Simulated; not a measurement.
## SnS2 (layers cut from the bulk crystal): the gap up the ladder of methods

Which level of theory is worth its cost for the gap of SnS2 (layers cut from the bulk crystal)?

Method: density functionals, hybrids and G0W0, plane waves, PAW.

## 1. The starting structure

The cell holds 3 atoms: 2 S and 1 Sn. Cell: a = 3.667 Å, b = 3.667 Å, c = 29.100 Å, α = 90.0°, β = 90.0°, γ = 120.0°. It derives from SnS2. Vacuum lies along c.

The structure was relaxed with PBE-D3(BJ). At the settings of the band run the largest force is still 0.07 eV/Å. The runs that relaxed it are not among those shown. The Coulomb interaction is cut off across the vacuum.

## 2. PBE on the 6×6×1 mesh

Levels along a band path, at the cheap level, show where the edges lie and whether the meshes to come will hold them.

This step: DFT, PBE, plane waves, PAW; PAW set soft_1.

Input file input.yaml:

```yaml
crystal:
  lattice:
    - [3.6673868508, 0.0, 0.0]
    - [-1.8336934254, 3.1760501783, 0.0]
    - [0.0, 0.0, 29.1]
  atoms:
    - { symbol: S, position: [0.0, 0.0, 0.4490439203] }
    - { symbol: Sn, position: [0.3333333333, 0.6666666667, 0.5] }
    - { symbol: S, position: [0.6666666667, 0.3333333333, 0.5509560797] }
  periodic: [true, true, false]
kpoints:
  mp_grid: { grid: [6, 6, 1] }
  band_path:
    path:
      - [0, 0, 0]
      - [0.5, 0, 0]
      - [0.3333333333333, 0.3333333333333, 0]
      - [0, 0, 0]
    npoints: 10
hamiltonian:
  xc: pbe
  pseudopotentials: { kind: paw, paw: { folder: soft_1 } }
scf:
  occupations: { method: fermi_dirac, width: 0.02 }
  n_extra_bands: 5
output:
  eigenvalues: true
  forces: true
  stress: true
  write_density: true
  write_potential: true
  elf: true
  volumetric_format: npy
```

Started as:

```sh
$ dft run input.yaml --threads 4 --pin off --max-ram 17510MiB --backend cpu --events-out ev --progress --plain --runs-dir out
```

Numbers of over 12 decimals in the logs are rounded to 6 here.

Log:

```text
scf.n_extra_bands = 5 over 13 filled bands (N_el = 26.0): the run solves 18 bands
Engine: dft, aarch64-unknown-linux-gnu
Pseudopotentials: kind: paw
Pseudopotential: S, paw, valence charge 6, recommended cutoff 420 eV (normal), soft_1/S.paw
Pseudopotential: Sn, paw, valence charge 14, recommended cutoff 420 eV (normal), soft_1/Sn.paw
Functional definition: PBE
  parameter kappa = 0.804
  parameter beta = 0.066725
  exchange = pbe_x(kappa = kappa, mu = beta*pi^2/3)
  correlation = pbe_c(beta = beta)
Crystal: 3 atoms, lattice volume = 338.951 Å³
Basis set: ecut = 420 eV, 6577 PW (Γ), exchange–correlation on 50×50×400 points (8 copies of the dense FFT grid, shifted against one another)
Bands: 18, of which v1, the nominal top of the filled ones, is band 13 counted from 1 (12 counted from 0)
Symmetry: 12 space group operations
Space group: P-3m1 (ITA 164), of the structure as read, at distance tolerance 7.0e-5 Å
k-points: 7 of 36
Non-local potential: S, projectors of the file, l = 0: 2, l = 1: 2, l = 2: 1
Non-local potential: Sn, projectors of the file, l = 0: 2, l = 1: 2, l = 2: 2, l = 3: 1
PAW form: soft (Blöchl's): semilocal exchange-correlation on the pseudo side does not see the compensation charge
PAW one-centre angular grid: S, 110 points (default); XC on 64 Gauss nodes
PAW one-centre angular grid: Sn, 590 points (default); XC on 64 Gauss nodes
Initial density: superposition of atomic densities (neutral atoms: chi_scale 0, normalization atom)
Initial wavefunctions: pseudopotential atomic-orbital guess
Functional: x = pbe(κ = 0.804, μ = 0.219515), c = pbe(β = 0.066725)
SCF iter   1: F=—  HF=-7830.067916 eV  |F-HF|=—  |Δ(HF+E_count)|=         —  Δρ=1.83e-2  dr2=1.80e0  ethr=3.10e-3  ⟨swp⟩=16.6  Hψ=1340  notcnv=0
preconditioner: auto → none  [insulator: Δε(μ)=2.060 eV  Ē_g=16.015 eV  σ=0.020 eV  W_gap=1.00  n_scr=16 (ndim 8)  ℏωp=10.3 eV  f_vac=0.760  D(μ)=0.00/eV (n_scr^D=0)  ε∞_Penn≈1.4]
SCF iter   2: F=—  HF=-7829.627146 eV  |F-HF|=—  |Δ(HF+E_count)|=   4.41e-1  Δρ=8.56e-3  dr2=3.88e-1  ethr=3.10e-3  ⟨swp⟩=4.9  Hψ=406  notcnv=0  defer=7
SCF iter   3: F=—  HF=-7829.549607 eV  |F-HF|=—  |Δ(HF+E_count)|=   7.75e-2  Δρ=4.36e-3  dr2=6.63e-2  ethr=1.49e-3  ⟨swp⟩=4.6  Hψ=292  notcnv=0  defer=7
SCF iter   4: F=—  HF=-7829.543340 eV  |F-HF|=—  |Δ(HF+E_count)|=   6.27e-3  Δρ=1.81e-3  dr2=7.63e-3  ethr=2.55e-4  ⟨swp⟩=3.9  Hψ=279  notcnv=0  defer=7
SCF iter   5: F=—  HF=-7829.543435 eV  |F-HF|=—  |Δ(HF+E_count)|=   9.57e-5  Δρ=3.28e-4  dr2=2.52e-4  ethr=2.94e-5  ⟨swp⟩=3.6  Hψ=240  notcnv=0  defer=7
SCF iter   6: F=—  HF=-7829.543549 eV  |F-HF|=—  |Δ(HF+E_count)|=   1.14e-4  Δρ=6.73e-5  dr2=1.19e-5  ethr=9.71e-7  ⟨swp⟩=2.4  Hψ=227  notcnv=0  defer=7
SCF iter   7: F=—  HF=-7829.543555 eV  |F-HF|=—  |Δ(HF+E_count)|=   6.02e-6  Δρ=3.91e-5  dr2=4.80e-6  ethr=4.56e-8  ⟨swp⟩=3.4  Hψ=283  notcnv=0  defer=7
SCF iter   8: F=—  HF=-7829.543553 eV  |F-HF|=—  |Δ(HF+E_count)|=   2.37e-6  Δρ=1.94e-5  dr2=1.18e-6  ethr=1.85e-8  ⟨swp⟩=2.1  Hψ=182  notcnv=0  defer=7
SCF iter   9: F=-7829.543552 eV  HF=-7829.543552 eV  |F-HF|=5.66e-8  |Δ(HF+E_count)|=   6.66e-7  Δρ=4.11e-6  dr2=4.23e-8  ethr=3.85e-10  ⟨swp⟩=25.6  Hψ=1555  notcnv=0
SCF 1 converged in 9 iterations: F = -7829.543552 eV  dr2 = 4.23e-8
[...]
NSCF: frozen V_eff on 31 k-points
SCF converged after 9 iterations
Free energy (F): -7829.543552 eV
Harris-Foulkes:  -7829.543552 eV  (|F-HF|=5.66e-8)
Internal energy: -7829.543552 eV  (E = F + TS)
E sigma→0 (E₀):  -7829.543552 eV
Fermi energy:    -5.976818 eV
--- Per-component energies (eV) ---
  E_band       = -458.771048
  E_kinetic    = 378.595072
  E_local      = -32648.021083  (includes V_loc(G=0)·N_el)
  E_nonlocal   = 214.303981
  E_hartree    = 16093.296452
  E_xc         = -302.097809
  E_vxc        = -243.752362  (∫ρ·V_xc dr)
  E_paw        = -5589.119367  (= ΣΔE_a)
  E_vpaw       = -346.501094  (= ΣTr[D̂ρ^β])
  E_aug_tail   = 0.000294  (compensation charges beyond the density's cutoff)
  E_ewald      = 14023.498908
  E_smearing   = -0.000000  (= −TS)
  E_closure    = -0.000000  (closes the sum)
  Σ components = -7829.543552   (vs F -7829.543552, Δ=0.00e0)
--- Forces (eV/Å), atoms counted from 1 ---
  atom   1  S     -0.00000000    -0.00000000    -0.07258243
  atom   2  Sn     0.00000000     0.00000000     0.00000000
  atom   3  S      0.00000000     0.00000000     0.07258243
  max |Σ_I F_I| component: 1.85e-17 eV/Å
--- 2D stress c σ (N/m, compression-positive) ---
        1.000147       0.000000       0.000000
        0.000000       1.000147       0.000000
        0.000000       0.000000       0.000000
  P = ½ c Tr σ = 1.0001 N/m
--- Band table (eV; the first three rows and the last of 7) ---
  k-point 0: bands = [... 9 lower, -7.2362, -7.2362, -6.8593, -6.8593, -4.3454, -2.9139, -1.3097, -1.3097, ... 1 higher]
  k-point 1: bands = [... 9 lower, -7.8818, -7.8325, -7.4893, -6.7719, -3.8240, -2.0775, -1.1119 (-1.1119°), -0.7350, ... 1 higher]
  k-point 2: bands = [... 9 lower, -8.7770, -8.6648, -7.2877, -6.9272, -4.6850, -1.8252, -0.5615, -0.1601, ... 1 higher]
  k-point 6: bands = [... 9 lower, -10.2938, -9.8851, -7.4114, -7.4114, -4.1058, -0.6364, -0.6364, 0.7746, ... 1 higher]
  ° read free of the cell's end (the report's vacuum.weakly_bound_levels)
```

The job ended after 2.6 s (4 threads of Arm Neoverse V1, shared host; peak memory 0.57 GiB).

This step gave:

```yaml
filled_bands: 13
gap: 1.572 eV
valence_top_at: k = (0.150, 0.000, 0.000)
conduction_bottom_at: M
least_direct_gap: 1.831 eV
cell_height: 29.10 Å
thickness_between_outer_atoms: 2.966 Å
ionisation_potential_top_face: 6.767 eV
electron_affinity_top_face: 5.196 eV
```

The gap is indirect, with the least direct gap 0.26 eV higher.

## 3. PBE+SOC on the 6×6×1 mesh

The many-body steps leave out spin-orbit coupling, so its effect is taken from a two-component run, with twice the bands.

This step: DFT, PBE with spin-orbit coupling, plane waves, PAW; PAW set soft_1.

Input file input.yaml:

```yaml
crystal:
  lattice:
    - [3.6673868508, 0.0, 0.0]
    - [-1.8336934254, 3.1760501783, 0.0]
    - [0.0, 0.0, 29.1]
  atoms:
    - { symbol: S, position: [0.0, 0.0, 0.4490439203] }
    - { symbol: Sn, position: [0.3333333333, 0.6666666667, 0.5] }
    - { symbol: S, position: [0.6666666667, 0.3333333333, 0.5509560797] }
  periodic: [true, true, false]
kpoints:
  mp_grid: { grid: [6, 6, 1] }
  band_path:
    path:
      - [0.0, 0.0, 0.0]
      - [0.5, 0.0, 0.0]
      - [0.3333333333, 0.3333333333, 0.0]
      - [0.15, 0.0, 0.0]
    npoints: 1
hamiltonian:
  xc: pbe
  pseudopotentials: { kind: paw_fr, paw: { folder: soft_1 } }
scf:
  occupations: { method: fixed }
  n_extra_bands: 10
magnetization:
  noncollinear: true
  spin_orbit: true
output:
  eigenvalues: true
  forces: true
  stress: true
```

Log:

```text
[...]
non-collinear run that drives no moment, with spin-orbit: no starting moment large enough to seed its density (crystal.atoms[].spin), no starting occupations that ask for one, no magnetisation constraint and no magnetic field, so the semilocal B_xc is pinned to zero
Crystal: 3 atoms, lattice volume = 338.951 Å³
Basis set: ecut = 420 eV, 6577 PW (Γ), exchange–correlation on 50×50×400 points (8 copies of the dense FFT grid, shifted against one another)
Bands: 36, of which v1, the nominal top of the filled ones, is band 26 counted from 1 (25 counted from 0)
Symmetry: 12 space group operations + 12 with time reversal
[...]
k-points: 7 of 36
Projection manifold: j_resolved (fully-relativistic pseudo-atomic orbitals)
[...]
--- Forces (eV/Å), atoms counted from 1 ---
  atom   1  S      0.00000000    -0.00000000    -0.06896772
  atom   2  Sn     0.00000000     0.00000000     0.00000000
  atom   3  S      0.00000000     0.00000000     0.06896772
  max |Σ_I F_I| component: 0.00e0 eV/Å
--- 2D stress c σ (N/m, compression-positive) ---
        0.980496      -0.000000       0.000000
        0.000000       0.980496       0.000000
        0.000000       0.000000       0.000000
  P = ½ c Tr σ = 0.9805 N/m
--- Band table (eV; the first three rows and the last of 7) ---
  k-point 0: bands = [... 22 lower, -6.8803, -6.8803, -6.8341, -6.8341, -4.3397, -4.3397, -2.9524, -2.9524, ... 6 higher]
  k-point 1: bands = [... 22 lower, -7.4842, -7.4842, -6.7691, -6.7691, -3.8211, -3.8211, -2.1208, -2.1208, ... 6 higher]
  k-point 2: bands = [... 22 lower, -7.2875, -7.2875, -6.9240, -6.9240, -4.6813, -4.6813, -1.8461, -1.8461, ... 6 higher]
  k-point 6: bands = [... 22 lower, -7.4154, -7.4154, -7.4046, -7.4046, -4.1011, -4.1011, -0.7566, -0.7566, ... 6 higher]
  ° read free of the cell's end (the report's vacuum.weakly_bound_levels)
[key lines of the parts left out:]
SCF converged after 9 iterations
Magnetization: |M| = 0.0000 μB,  M = (+0.0000, +0.0000, +0.0000) μB
Free energy (F): -7831.690363 eV
Fermi energy:    -6.769083 eV
```

Wall time 8.2 s (4 threads); peak memory 1.1 GiB; 31 s of CPU time.

Numbers from this step:

* gap: 1.575 eV
* valence top at: k = (0.150, 0.000, 0.000)
* conduction bottom at: M
* least direct gap: 1.833 eV
* cell height: 29.10 Å
* thickness between outer atoms: 2.966 Å
* ionisation potential (top face): 6.765 eV
* electron affinity (top face): 5.190 eV

The gap is that of PBE.

## 4. HSE06 on the 6×6×1 mesh

The screened hybrid is the usual rung above semilocal functionals: a quarter of exact exchange, cut off beyond a few ångström.

This step: DFT, HSE06, plane waves, PAW; PAW set soft_1.

input.yaml, the sections that differ from step 3:

```yaml
hamiltonian:
  xc: hse06
  pseudopotentials: { kind: paw, paw: { folder: soft_1 } }
scf:
  occupations: { method: fixed }
  n_extra_bands: 5
output:
  eigenvalues: true
  write_density: true
  write_potential: true
  elf: true
  volumetric_format: npy
# crystal, kpoints: as in step 3
# magnetization: removed
```

Log:

```text
[...]
davidson cushion auto → on  (no smearing: the cushion is to keep the highest requested band from converging to the state above it; pin scf.eigensolver.cushion to override)
Crystal: 3 atoms, lattice volume = 338.951 Å³
Basis set: ecut = 420 eV, 6577 PW (Γ)
Bands: 18, of which v1, the nominal top of the filled ones, is band 13 counted from 1 (12 counted from 0)
Symmetry: 12 space group operations
[...]
k-points: 7 of 36
[...]
k-point 0: bands = [... 9 lower, -7.9246, -7.9246, -7.4911, -7.4911, -4.0571, -2.6166, -0.8694, -0.8694, ... 1 higher]
  k-point 1: bands = [... 9 lower, -8.6251, -8.5447, -8.2429, -7.3962, -3.5077, -1.7256, -0.7179, -0.2366, ... 1 higher]
  k-point 2: bands = [... 9 lower, -9.6305, -9.4828, -8.0292, -7.5687, -4.4483, -1.4542, -0.1909, 0.3944, ... 1 higher]
  k-point 6: bands = [... 9 lower, -11.2764, -10.8164, -8.1406, -8.1406, -3.7985, -0.1800, -0.1800, 1.4254, ... 1 higher]
  the weakly bound empty levels are not read free of the cell's end (exact_exchange)
[key lines of the parts left out:]
Free energy (F): -7834.751711 eV
Fermi energy:    -7.396228 eV
```

Elapsed: 50 s, on 4 threads; peak memory 4.2 GiB; 3.1 min of CPU time.

This step gave:

* gap: 2.392 eV
* valence top at: k = (0.150, 0.000, 0.000)
* conduction bottom at: M
* least direct gap: 2.680 eV
* ionisation potential (top face): 7.392 eV
* electron affinity (top face): 5.000 eV

The gap stands +0.82 eV against PBE.

## 5. G0W0@PBE, 6×6×1 mesh, 403 empty bands, screening to 65 eV, PAW set soft_1 files

Now the one-shot GW correction: screening in the RPA, then the self-energy of the levels asked for. This step takes PAW set soft_1 files.

This step: G0W0 on PBE, plane waves, PAW; PAW set soft_1.

Input file input.yaml:

```yaml
crystal:
  lattice:
    - [3.6673868508, 0.0, 0.0]
    - [-1.8336934254, 3.1760501783, 0.0]
    - [0.0, 0.0, 29.1]
  atoms:
    - { symbol: S, position: [0.0, 0.0, 0.4490439203] }
    - { symbol: Sn, position: [0.3333333333, 0.6666666667, 0.5] }
    - { symbol: S, position: [0.6666666667, 0.3333333333, 0.5509560797] }
  periodic: [true, true, false]
kpoints:
  mp_grid: { grid: [6, 6, 1] }
hamiltonian:
  xc: pbe
  pseudopotentials: { kind: paw, paw: { folder: soft_1 } }
scf:
  occupations: { method: fixed }
  convergence: { dr2_threshold: 1.0e-10 }
gw:
  n_empty_bands: 403
  ecut_chi: 65.0
  qp_bands: [v2, c2]
  qp_kpoints: band_edges
  screening: { model: contour_deformation }
```

Log:

```text
[...]
Crystal: 3 atoms, lattice volume = 338.951 Å³
Basis set: ecut = 420 eV, 6577 PW (Γ)
Bands: 17, of which v1, the nominal top of the filled ones, is band 13 counted from 1 (12 counted from 0)
Symmetry: 12 space group operations
[...]
k-points: 7 of 36
[...]
1    15     -2.0774    -7.8066    -3.7336   -12.2598  0.7753    -1.3480    -1.3577  root
[...]
6    12     -7.4113   -17.7217     2.3163   -14.7849  0.7184    -8.0445    -8.0318  root
     6    13     -7.4113   -17.7217     2.3163   -14.7849  0.7184    -8.0445    -8.0318  root
     6    14     -4.1058   -11.1434    -3.1787   -15.2349  0.7506    -3.1724    -3.1931  root
     6    15     -0.6363    -7.7874    -4.0203   -12.6442  0.7714     0.2227     0.2002  root
[key lines of the parts left out:]
SCF converged after 11 iterations
Free energy (F): -7829.543579 eV
Fermi energy:    -6.771825 eV
```

It took 1.7 min on 4 threads; peak memory 2.3 GiB; 6.5 min of CPU time.

Numbers from this step:

```
bands summed                                 : 416
plane waves in the screening matrix          : 429
G0W0 gap on the mesh                         : 2.853 eV
k of the valence top                         : 0, 0.1667, 0
k of the conduction bottom                   : 0, -0.5, 0
starting gap on the mesh                     : 1.576 eV
least direct G0W0 gap on the computed points : 3.146 eV
```

The gap on the mesh goes from 1.58 eV to 2.85 eV, a correction of +1.28 eV. Between the two edge states, bare exchange in place of the xc potential would open the gap by 5.99 eV, and correlation takes back 4.72 eV.

## 6. Gap and cost by level

Times are wall times on 4 threads of Arm Neoverse V1, shared host, good to a factor of about two. G0W0 rows are gaps on the mesh, lowered by the amount that the mesh misses the start's edges, a rough step that assumes the same correction there, and left as they are where G0W0 moved an edge. Each GW time includes its own self-consistent start, and the row with a band path holds that path's cost.

```csv
level,mesh,"empty bands, cutoff",gap (eV),least direct gap (eV),time
PBE,6×6×1,-,1.57,1.83,2.6 s
PBE+SOC,6×6×1,-,1.57,1.83,8.2 s
HSE06,6×6×1,-,2.39,2.68,50 s
G0W0@PBE,6×6×1,"403, 65 eV",2.85,-,1.7 min
```

## 7. What came out

| Quantity | Value |
| --- | --- |
| PBE | 1.57 eV |
| PBE+SOC | 1.57 eV |
| HSE06 | 2.39 eV |
| G0W0@PBE | 2.85 eV (416 bands) |
| how G0W0 is read | gap on the mesh, lowered by the amount that the mesh misses the start's edges, a rough step that assumes the same correction there |
| known limits | not at the basis limit; coarse mesh for a sheet; no spin-orbit coupling |

In words: No functional comes within 0.25 eV of G0W0@PBE. Of the functionals, HSE06 lies nearest G0W0@PBE (−0.46 eV), at 0.49 times its time. Spin-orbit coupling changes the PBE gap by +0.003 eV; only rows marked SOC hold it. Bands and cutoff are finite, so the gap is not at the basis limit. The miss can reach some tenths of an eV and take either sign; the mesh is an error of its own. The mesh in the plane is coarse for a sheet; gap and any exciton binding can still move on denser ones.

[Paths, hosts, dates, memory and timing lines, banners, echoed tables and standing remarks are left out of the program output.]

[Logs are printed without paths, hosts, clocks, repeated set-up lines and the standing remarks that a program may print on its own settings, such as how far it seeks lower states.]

[Runs of the session that timed out or met a known fault of the program may be left out.]

[Cells called generated may have been cut or substituted from an entry of the Crystallography Open Database or the Materials Project.]

[Hosts, paths, dates, database ids (printed as entryN), source tags and the programs' standing remarks are cut or masked in the printed files.]
